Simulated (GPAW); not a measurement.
# Core-hole calculation of the F K edge in LiPF6 (R-3), part 2 of 3

Aim: the near-edge shape at the F K edge of LiPF6 (R-3), and what the core hole does to it.

GPAW 26.7.0; X-ray absorption from dipole matrix elements to empty bands, plane-wave PAW LDA.

So far. Step 2 (Ground state of the crystal): The mesh shows a gap of 8.08 eV, so the hole is first treated in a charged cell, without the excited electron. Step 3 (Spectrum without a core hole, F atom 2): Main maxima below 24 eV (height): 1.4 eV (1.42) and 9.4 eV (2.83). A K edge sees empty p states on the absorber.

## 5. Spectrum with FCH, F atom 2

The holes are 4.8 Å apart. In GPAW the data set carries the hole's charge, so charge=0 means a charged cell and charge=-1 a neutral one. The excited electron is left out and a uniform background balances the charge. After the field has converged, empty bands are computed with the density fixed and the dipole matrix elements are summed.

The input, xas.py:

```python
import numpy as np
from ase import Atoms
from ase.parallel import parprint, paropen
from gpaw import GPAW, PW, FermiDirac, Mixer, MixerDif, setup_paths
from gpaw.test import gen
setup_paths.insert(0, '.')
gen('F', name='fch1s', xcname='LDA', corehole=(1, 0, 1), write_xml=True)
from gpaw.mpi import world
world.barrier()

atoms = Atoms('PF6Li',
    cell=[[4.80252604, 0, 0],
     [-2.40126302, -4.15910955, 0],
     [0, 2.7727397, -4.15377473]],
    scaled_positions=[[0, 0, 0],
     [0.8830614, 0.55697711, 0.77560891],
     [0.67391571, 0.89254751, 0.77560891],
     [0.2186318, 0.1016932, 0.77560891],
     [0.32608429, 0.10745249, 0.22439109],
     [0.7813682, 0.8983068, 0.22439109],
     [0.1169386, 0.44302289, 0.22439109],
     [0.5, 0, 0.5]],
    pbc=True)
atoms.calc = calc = GPAW(legacy_gpaw=True, mode=PW(500, force_complex_dtype=True), xc='LDA', setups={1: 'fch1s'},
    kpts={'size': (5, 5, 5), 'gamma': True}, occupations=FermiDirac(0.02),
    charge=0, mixer=Mixer(0.1, 5, 50), maxiter=150,
    convergence={'density': 0.0001, 'eigenstates': 1e-6}, txt='scf.txt')
energy = atoms.get_potential_energy() + calc.get_reference_energy()
ef = calc.get_fermi_level()
out = dict(energy=energy, fermi=ef, forces=atoms.get_forces().tolist())
parprint(f'all-electron energy {energy:.4f} eV, Fermi level {ef:.4f} eV')
ev = np.array([[calc.get_eigenvalues(k, s) for k in range(len(calc.get_ibz_k_points()))] for s in range(calc.get_number_of_spins())])
out['homo'], out['lumo'], out['counts'] = ev[ev < ef].max(), ev[ev > ef].min(), sorted(set((ev < ef).sum((0, 2)).tolist()))
out['filled'] = (ev[:, 0] < ef).sum(1).tolist()

from ase.units import Ha
from gpaw.xas import dipole_matrix_elements
nb = int(calc.get_number_of_electrons() / 2) + 53
top, nb = nb, nb + 8 + nb // 12
nscf = calc.fixed_density(kpts={'size': (6, 6, 6), 'gamma': True}, nbands=nb,
    convergence={'bands': top, 'eigenstates': 5e-3}, maxiter=60, txt='nscf.txt')
cell = atoms.cell.array
ops = [cell.T @ U.T @ np.linalg.inv(cell.T) for U in nscf.wfs.kd.symmetry.op_scc]
filled = [24]  # bands filled in the ground state, by spin
E = np.arange(-6, 34, 0.1)
fwhm = np.interp(E, [4, 25], [0.9, 3.5])
Y, X, zero, highest = 0, 0, 1e9, 1e9
for spin in range(nscf.get_number_of_spins()):
    wfs = nscf.wfs
    mine = wfs.bd.get_slice()  # this rank's bands
    A = dipole_matrix_elements(wfs.setups[1])
    eps = np.zeros((wfs.kd.nibzkpts, nb))
    d = np.zeros((3, A.shape[1], wfs.kd.nibzkpts, nb), complex)
    for kpt in wfs.kpt_u:
        if kpt.s == spin and 1 in kpt.P_ani:
            eps[kpt.k, mine] = kpt.eps_n * Ha
            d[:, :, kpt.k, mine] = (kpt.weight * wfs.nspins / 2) ** 0.5 * np.inner(A, kpt.P_ani[1])
    world.sum(eps)
    world.sum(d)
    T = np.einsum('amkn,bmkn->abkn', d, d.conj()).real
    T = sum(np.einsum('ai,ijkn,bj->abkn', R, T, R) for R in ops) / len(ops)
    empty = np.ones_like(eps, bool) & (np.arange(nb) >= filled[spin])
    zero, highest = min(zero, eps[empty].min()), min(highest, eps[:, top - 1].min())
    lines = [(eps, T, empty)] if spin == 0 else lines + [(eps, T, empty)]
for eps, T, empty in lines:
    f = np.einsum('aakn->akn', T).reshape(3, -1)
    x = eps.ravel() - zero
    w = np.interp(x, E, fwhm) / 2.35482
    g = np.exp(-0.5 * ((E[:, None] - x) / w) ** 2) / (w * (2 * np.pi) ** 0.5)
    Y = Y + (f * empty.ravel()) @ g.T
    X = X + (f * ~empty.ravel()) @ g.T
out.update(E=E.round(2).tolist(), xas=Y.tolist(), xes=X.tolist(), zero=zero, valid=highest - zero, nk=len(eps), nb=nb)
for i in range(0, len(E), 10):
    parprint(f'{E[i]:7.2f}', *(f'{v:10.3e}' for v in Y[:, i]))
import json
with paropen('out.json', 'w') as f:
    json.dump(out, f)
```

Launch:

```bash
$ OMP_NUM_THREADS=1 mpirun -n 4 gpaw python xas.py
```

Numbers of over 12 decimals in the logs are rounded to 6 here.

Output:

```text
Input parameters:
  convergence: {density: 0.0001,
                eigenstates: 1e-06}
  kpts: {gamma: True,
         size: (5, 5, 5)}
  maxiter: 150
  mixer: {backend: pulay,
          beta: 0.1,
          method: separate,
          nmaxold: 5,
          weight: 50}
  mode: {ecut: 500.0,
         force_complex_dtype: True,
         name: pw}
  occupations: {fixmagmom: False,
                name: fermi-dirac,
                width: 0.02}
  setups: {1: fch1s}

Initialize ...

[... PAW data sets ...]

Reference energy: -24962.646463  # eV

Spin-paired calculation

[... convergence settings ...]
Symmetries present (total): 1
  [... symmetry matrices ...]

125 k-points: 5 x 5 x 5 Monkhorst-Pack grid
63 k-points in the irreducible part of the Brillouin zone
       k-points in crystal coordinates                weights
   0:     0.00000000    0.00000000    0.00000000          1/125
   1:     0.00000000    0.00000000    0.20000000          2/125
   2:     0.00000000    0.00000000    0.40000000          2/125
   3:     0.00000000    0.20000000   -0.40000000          2/125
   4:     0.00000000    0.20000000   -0.20000000          2/125
   5:     0.00000000    0.20000000    0.00000000          2/125
   6:     0.00000000    0.20000000    0.20000000          2/125
   7:     0.00000000    0.20000000    0.40000000          2/125
   8:     0.00000000    0.40000000   -0.40000000          2/125
   9:     0.00000000    0.40000000   -0.20000000          2/125
          ...
  62:     0.40000000    0.40000000    0.40000000          2/125

Wave functions: Plane wave expansion
  Cutoff energy: 500.000 eV
  Number of coefficients (min, max): 2091, 2119
  Pulay-stress correction: 0.000000 eV/Ang^3 (de/decut=0.000000)
  Using FFTW library
  Wavefunction extrapolation:
    Improved wavefunction reuse through dual PAW basis

Occupation numbers: Fermi-Dirac:
  width: 0.0200  # eV

Eigensolver
   Davidson(niter=2)

Densities:
  Coarse grid: 25*25*27 grid
  Fine grid: 50*50*54 grid
  Total Charge: 1.000000

Density mixing:
  Method: separate
  Backend: pulay
  Linear mixing parameter: 0.1
  old densities: 5
  Width of damping distribution: 1.1
  Damping of long wavelength oscillations: 50

[... Hamiltonian set-up ...]
Number of atoms: 8
Number of atomic orbitals: 32
Number of bands in calculation: 32
Number of valence electrons: 48
Bands to converge: occupied

... initialized

Initializing position-dependent things.

Density initialized from atomic densities
Creating initial wave functions:
  32 bands from LCAO basis set

          P
        F    F   Li

            FF
            F    F

Atomic positions and initial magnetic moments

Positions:
   0 P      0.000000    0.000000    0.000000    ( 0.0000,  0.0000,  0.0000)
   1 F      2.903477   -0.165967   -3.221705    ( 0.0000,  0.0000,  0.0000)
   2 F      1.093256   -1.561641   -3.221705    ( 0.0000,  0.0000,  0.0000)
   3 F      0.805793    1.727608   -3.221705    ( 0.0000,  0.0000,  0.0000)
   4 F      1.308007    0.175271   -0.932070    ( 0.0000,  0.0000,  0.0000)
   5 F      1.595470   -3.113978   -0.932070    ( 0.0000,  0.0000,  0.0000)
   6 F     -0.502214   -1.220403   -0.932070    ( 0.0000,  0.0000,  0.0000)
   7 Li     2.401263    1.386370   -2.076887    ( 0.0000,  0.0000,  0.0000)

Unit cell:
           periodic     x           y           z      points  spacing
  1. axis:    yes    4.802526    0.000000    0.000000    25     0.1578
  2. axis:    yes   -2.401263   -4.159110    0.000000    25     0.1384
  3. axis:    yes    0.000000    2.772740   -4.153775    27     0.1538

  Lengths:   4.802526   4.802526   4.994190
  Angles:  118.738406  90.000000 120.000000

Effective grid spacing dv^(1/3) = 0.1700

iter:   1   -63.781151
iter:   2   -62.359349   -1.49  -1.14
iter:   3   -60.408409   -0.77  -1.23
iter:   4   -60.479797   -1.94  -1.54
iter:   5   -60.388630   -1.72  -1.77
iter:   6   -60.380285   -2.54  -2.28
iter:   7   -60.367011c  -3.39  -2.45
iter:   8   -60.365862c  -3.62  -2.80
iter:   9   -60.365540c  -4.35  -3.06
iter:  10   -60.365457c  -5.34  -3.42
iter:  11   -60.365455c  -5.21  -3.77
iter:  12   -60.365442c  -5.95  -3.89
iter:  13   -60.365441c  -6.72c -4.14c

Converged after 13 iterations.

Dipole moment: (0.370926, 0.370700, -0.687196) |e|*Ang

Energy contributions relative to reference atoms: (reference = -24962.646463)

Kinetic:        +35.821733
Potential:      -48.888415
External:        +0.000000
XC:             -48.633817
Entropy (-ST):   -0.000000
Local:           +1.335058
SIC:             +0.000000
--------------------------
Free energy:    -60.365441
Extrapolated:   -60.365441

Showing only first 2 kpts
 Kpt  Band  Eigenvalues  Occupancy
  0    22     -0.90432    2.00000
  0    23     -0.82909    2.00000
  0    24      5.94411    0.00000
  0    25      9.97564    0.00000

  1    22     -0.94276    2.00000
  1    23     -0.89046    2.00000
  1    24      6.23660    0.00000
[...]
Fermi level: 2.10009

Gap: 6.773 eV
Transition (v -> c):
  (s=0, k=0, n=23, [0.00, 0.00, 0.00]) -> (s=0, k=0, n=24, [0.00, 0.00, 0.00])
No difference between direct/indirect transitions

Forces in eV/Ang:
  0 P    -3.40949   -8.66017   -6.87493
  1 F     2.30354    4.45533    3.41272
  2 F     0.95235    0.92044    0.18929
  3 F    -0.03126    1.21107    0.22149
  4 F    -0.22485    0.67609    1.06061
  5 F     0.79528    0.32464    1.09971
  6 F    -0.10711    0.02893    0.05020
  7 Li   -0.27860    1.04538    0.84201
Scalar-relativistic atomic LDA calculation for F (Fluorine, Z=9)
Core hole in 1s state (1s occupation: 1.0)
300 radial gridpoints.
|------------------------------------------------|
|------------------------------------------------|
[... the atom generator's iteration count ...]

Energy contributions:
-------------------------
Kinetic:      +73.074518
XC:            -7.529720
Potential:   -138.883139
-------------------------
Total:        -73.338341

state      eigenvalue         ekin         rmax
-----------------------------------------------
1s^1.0 :   -27.508849    38.870947        0.112
2s^2.0 :    -1.877741     5.094802        0.712
2p^5.0 :    -1.212468     4.802793        0.605
-----------------------------------------------
(units: Bohr and Hartree)

Generating PAW setup
Kinetic energy of the core from tauc = 38.910803
Cutoffs:
rc(s)=1.200
rc(p)=1.200
rc(d)=1.200
rc(vbar)=1.080
rc(comp)=1.200
rc(nct)=1.200

Kinetic energy of the core states: 38.870947
Charge: 1.0
Core electrons: 1.0
Valence electrons: 7.0
Pseudo-core charge: 0.000102
Shape function alpha=6.944
Pseudo-electron charge 5.398325
state    eigenvalue         norm
--------------------------------
2s(2) :    -1.877741     1.039630
*s    :    -0.877741
2p(5) :    -1.212468     0.663793
*p    :    -0.212468
*d    :     0.000000
--------------------------------

Diagonalizing with gridspacing h=0.050

state   all-electron     PAW
-------------------------------
2s:      -1.877741    -1.879888
2p:      -1.212468    -1.215269
*d:                   -0.058611
*f:                   -0.013370
-------------------------------
all-electron energy -25023.0119 eV, Fermi level 2.1001 eV
[...]
31.00  3.143e-05  3.225e-05  3.923e-05
  32.00  3.034e-05  2.916e-05  3.675e-05
  33.00  2.956e-05  2.636e-05  3.177e-05
```

Wall time 45 s (4 MPI ranks of Intel Xeon 6975P-C (Granite Rapids), shared host); peak memory 0.41 GiB; 3 min of CPU time.

The F K spectrum, F atom 2, full core hole (charged cell) (energy from the lowest empty level; intensity scaled to a mean of 1 over the first 20 eV; polarised curves are means over the symmetry-equivalent atoms):

```csv
E (eV),isotropic,ε ⊥ c,ε ∥ c
-2.0,0.00,0.00,0.00
-1.5,0.00,0.00,0.00
-1.0,0.00,0.00,0.00
-0.5,0.04,0.04,0.04
0.0,0.48,0.49,0.46
0.5,2.14,2.16,2.09
1.0,3.02,3.03,3.01
1.5,1.05,1.05,1.06
2.0,0.08,0.08,0.08
2.5,0.00,0.00,0.00
3.0,0.01,0.01,0.01
3.5,0.19,0.19,0.20
4.0,0.86,0.82,0.92
4.5,1.36,1.34,1.41
5.0,1.66,1.73,1.53
5.5,2.06,2.15,1.89
6.0,2.26,2.32,2.14
6.5,2.15,2.21,2.04
7.0,1.82,1.87,1.72
7.5,1.62,1.68,1.52
8.0,1.70,1.74,1.62
8.5,1.88,1.88,1.90
9.0,2.01,1.93,2.15
9.5,1.98,1.87,2.21
10.0,1.78,1.65,2.04
10.5,1.43,1.30,1.68
11.0,1.03,0.93,1.24
11.5,0.71,0.63,0.86
12.0,0.51,0.46,0.61
12.5,0.42,0.39,0.48
13.0,0.37,0.37,0.39
13.5,0.36,0.37,0.34
14.0,0.36,0.39,0.31
14.5,0.39,0.43,0.30
15.0,0.41,0.47,0.30
15.5,0.44,0.50,0.32
16.0,0.45,0.51,0.33
16.5,0.44,0.49,0.34
17.0,0.42,0.46,0.34
17.5,0.39,0.42,0.33
18.0,0.37,0.40,0.32
18.5,0.37,0.39,0.33
19.0,0.39,0.40,0.37
19.5,0.43,0.43,0.43
20.0,0.48,0.46,0.50
20.5,0.53,0.51,0.57
21.0,0.59,0.57,0.64
21.5,0.65,0.63,0.69
22.0,0.71,0.70,0.73
22.5,0.78,0.78,0.77
23.0,0.82,0.84,0.80
23.5,0.86,0.88,0.82
24.0,0.87,0.90,0.82
24.5,0.87,0.90,0.82
25.0,0.87,0.90,0.81
25.5,0.87,0.91,0.81
26.0,0.89,0.93,0.82
26.5,0.93,0.96,0.85
27.0,0.96,1.00,0.89
27.5,1.00,1.04,0.92
28.0,1.03,1.06,0.96
28.5,1.03,1.05,0.99
29.0,1.03,1.03,1.02
29.5,1.01,0.99,1.04
30.0,0.98,0.94,1.06
30.5,0.95,0.90,1.07
31.0,0.93,0.86,1.06
31.5,0.90,0.83,1.04
```

Main maxima below 24 eV (height): 0.9 eV (3.14), 6.1 eV (2.26), 9.2 eV (2.02) and 16.1 eV (0.45). 

The hole costs E(hole) − E(ground) = 686.32 eV, and the lowest empty level of the hole cell on the spectrum's mesh lies at 5.94 eV, which puts the zero at 692.27 eV. One term is added: -9.89 eV, since the hole is spin-paired here and a spin-polarised one costs that much less in the free atom (computed apart). The photon energy is then 682.38 eV. The functional and the charged cell's background leave an error in such absolute values: in the free atom LDA prices this hole 4.7 eV below PBE (computed apart), and PBE is itself good to a few eV.

## 6. Spectrum with XCH, F atom 2

The holes are 4.8 Å apart. In GPAW the data set carries the hole's charge, so charge=0 means a charged cell and charge=-1 a neutral one. The excited electron is kept in the cell, where it fills the lowest empty states and screens the hole. After the field has converged, empty bands are computed with the density fixed and the dipole matrix elements are summed.

Changed against the first core-hole run: core hole to XCH, with the smearing that suits a partly filled band.

Edit xas.py of step 5 so:

```diff
@@ -24,4 +24,4 @@
 atoms.calc = calc = GPAW(legacy_gpaw=True, mode=PW(500, force_complex_dtype=True), xc='LDA', setups={1: 'fch1s'},
-    kpts={'size': (5, 5, 5), 'gamma': True}, occupations=FermiDirac(0.02),
-    charge=0, mixer=Mixer(0.1, 5, 50), maxiter=150,
+    kpts={'size': (5, 5, 5), 'gamma': True}, occupations=FermiDirac(0.04),
+    charge=-1, mixer=Mixer(0.1, 5, 50), maxiter=150,
     convergence={'density': 0.0001, 'eigenstates': 1e-6}, txt='scf.txt')
```

Output:

```text
Input parameters:
  charge: -1
  convergence: {density: 0.0001,
                eigenstates: 1e-06}
  kpts: {gamma: True,
         size: (5, 5, 5)}
  maxiter: 150
  mixer: {backend: pulay,
          beta: 0.1,
          method: separate,
          nmaxold: 5,
          weight: 50}
  mode: {ecut: 500.0,
         force_complex_dtype: True,
         name: pw}
  occupations: {fixmagmom: False,
[...]
*p    :    -0.212468
*d    :     0.000000
--------------------------------

Diagonalizing with gridspacing h=0.050

state   all-electron     PAW
-------------------------------
2s:      -1.877741    -1.879888
2p:      -1.212468    -1.215269
*d:                   -0.058611
*f:                   -0.013370
-------------------------------
all-electron energy -25015.9572 eV, Fermi level 7.7733 eV
[...]
32.00  3.004e-05  2.794e-05  3.388e-05
  33.00  2.870e-05  2.477e-05  2.794e-05
[key lines of the parts left out:]
Converged after 12 iterations.
Dipole moment: (0.326549, 0.373416, -0.471449) |e|*Ang
Free energy:    -53.315151
Fermi level: 7.77326
```

Elapsed: 44 s, on 4 MPI ranks; peak memory 0.41 GiB; 2.9 min of CPU time.

[end of part 2 of 3]

[Banner, clock and machine lines of the logs are left out without a mark of their own.]

[Logs are printed without paths, hosts, clocks, repeated set-up lines and the standing remarks that a program may print on its own settings, such as how far it seeks lower states.]

[Hosts, paths, dates, database ids (printed as entryN), source tags and the programs' standing remarks are cut or masked in the printed files.]

[Lists of maxima count a maximum above −3 eV only where it reaches 4 % of the highest in the window and stands out from its surroundings by 2 % of it (1.5 % where it reaches 55 %); shoulders and weaker maxima are passed over, and of the rest the first, up to two pre-edge ones and the few strongest are named.]
